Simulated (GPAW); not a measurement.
Records of electronic-structure calculations.

```xyz
12
Lattice="2.882 -4.271 0.000 2.882 4.271 0.000 0.000 0.000 6.592" Properties=species:S:1:pos:R:3 pbc="T T T" subject="Core-hole calculation of the V K edge in VInO4 (Cmcm)" method="X-ray absorption from dipole matrix elements to empty bands, plane-wave PAW LDA+U (and 1 further level or step)" program="GPAW 26.7.0" settings_of_one_run="Hubbard u V: 4 eV, absorber element V, edge K, core hole FCH, cutoff 500 eV, 3×3×3 k-mesh, smearing width 0.02 eV, collinear spin, charge keyword 0 e, hole distance 5.153 Å, k mesh spectrum 3×3×3, empty bands 109, core width tabulated 1.01 eV, starting moments 0 0 2 -2 0 0 0 0 0 0 0 0 μB" cost="9 runs, 15 min in all on 4 MPI ranks of Arm Neoverse V1, shared host (the runs of this entry)" notes="The holes are only 5.2 Å apart, so the shape is probably not converged with cell size; no larger cell was run here. The mesh is coarse (0.44 Å⁻¹ between points), so small maxima may be mesh ripples. The structure is a published determination, not relaxed." absorber_and_edge="V K, atom 3 of the ground-state input (counted from 1)" surroundings="2 O at 1.67 Å and 2 O at 1.79 Å (distorted tetrahedral, site symmetry m2m)" highest_intensity_below_24_ev="1.5 eV above the zero, height 3.49" photon_energy_of_the_zero_spin_polarised_hole_raw="5448.3 eV (LDA puts this hole about 14 eV below PBE, itself good to a few eV)"
In    0.000    0.000    3.296
In    0.000    0.000    0.000
V     2.882    1.174    4.944
V     2.882   -1.174    1.648
O     1.388   -0.182    1.648
O     4.377    0.182    4.944
O     1.388    0.182    4.944
O     4.377   -0.182    1.648
O     2.882   -2.133    3.010
O     2.882    2.133    6.306
O     2.882    2.133    3.582
O     2.882   -2.133    0.286
```

[Logs are printed without paths, hosts, clocks, repeated set-up lines and the standing remarks that a program may print on its own settings, such as how far it seeks lower states.]

[Hosts, paths, dates, database ids (printed as entryN), source tags and the programs' standing remarks are cut or masked in the printed files.]

[Lists of maxima count a maximum above −3 eV only where it reaches 4 % of the highest in the window and stands out from its surroundings by 2 % of it (1.5 % where it reaches 55 %); shoulders and weaker maxima are passed over, and of the rest the first, up to two pre-edge ones and the few strongest are named.]
